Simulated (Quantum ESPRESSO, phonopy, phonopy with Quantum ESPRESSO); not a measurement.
Computed results, one entry a study.

**GaP (F-43m): a volume series of phonon spectra**

Symmetry: F-43m, No. 216, cubic system. The conventional cell has a = 5.387 Å, b = 5.387 Å, c = 5.387 Å, α = 90.00°, β = 90.00°, γ = 90.00°. Ga has 4 P at 2.33 Å nearest. Nearest to P lie 4 Ga at 2.33 Å. Farther neighbours are not listed.

```yaml
method: DFT LDA, scalar-relativistic, plane waves, PseudoDojo norm-conserving pseudopotentials
program: Quantum ESPRESSO 7.5, phonopy with Quantum ESPRESSO 4.10.0 / 7.5 and phonopy 4.10.0
settings_of_one_run: cutoff 80 Ry, 6×6×6 k-mesh, fixed occupations, 2×2×2 supercell, supercell k mesh 3×3×3, displacement 0.02 Å
volume_expansion_coefficient_at_300_k: 11.34 1e-6/K
isothermal_bulk_modulus_at_300_k: 86.52 GPa
c_p_at_300_k: 21.77 J/mol-atom/K
grueneisen_parameter_at_300_k: 0.535
mean_mode_grueneisen_parameter_at_300_k: 0.513
```

Near room temperature GaP expands by 11.3 × 10⁻⁶/K in volume by LDA, with C_P = 21.8 J/(mol K) per mole of atoms and B_T = 86.5 GPa. The q-mesh is coarse, and the expansion can converge slowly with it.

Wall times in the study that this comes from, which may hold more runs than are used here (LDA, GaP, cutoff 80 Ry), on shared hosts:

| program | run | atoms | k-mesh | supercell | hardware | runs | wall time |
| --- | --- | --- | --- | --- | --- | --- | --- |
| Quantum ESPRESSO's pw.x | SCF | 2 | 6×6×6 | – | 4 MPI ranks of Arm Neoverse V2 | 1 | 3 s |
| Quantum ESPRESSO's pw.x | cell relaxation | 2 | 8×8×8 | – | 4 MPI ranks of Arm Neoverse V2 | 1 | 29 s |
| Quantum ESPRESSO's pw.x | SCF | 2 | 8×8×8 | – | 4 MPI ranks of Arm Neoverse V2 | 6 | 6.4 to 7.4 s each |
| Quantum ESPRESSO's ph.x | phonons by linear response | 2 | 8×8×8 | – | 4 MPI ranks of Arm Neoverse V2 | 6 | 2.6 to 2.8 min each |
| Quantum ESPRESSO's pw.x | SCF | 16 in the unit cell | 3×3×3 | 2×2×2 | 2 MPI ranks of Arm Neoverse V2 | 7 | 6.2 to 7.6 min each |

Each time is that of one step. Some steps read the files of earlier runs, which need not all be listed here.

[Logs are printed without paths, hosts, clocks, repeated set-up lines and the standing remarks that a program may print on its own settings, such as how far it seeks lower states.]

[Hosts, paths, dates, database ids (printed as entryN), source tags and the programs' standing remarks are cut or masked in the printed files.]

[A step with changed settings may run another functional than the one named; its input shows which.]
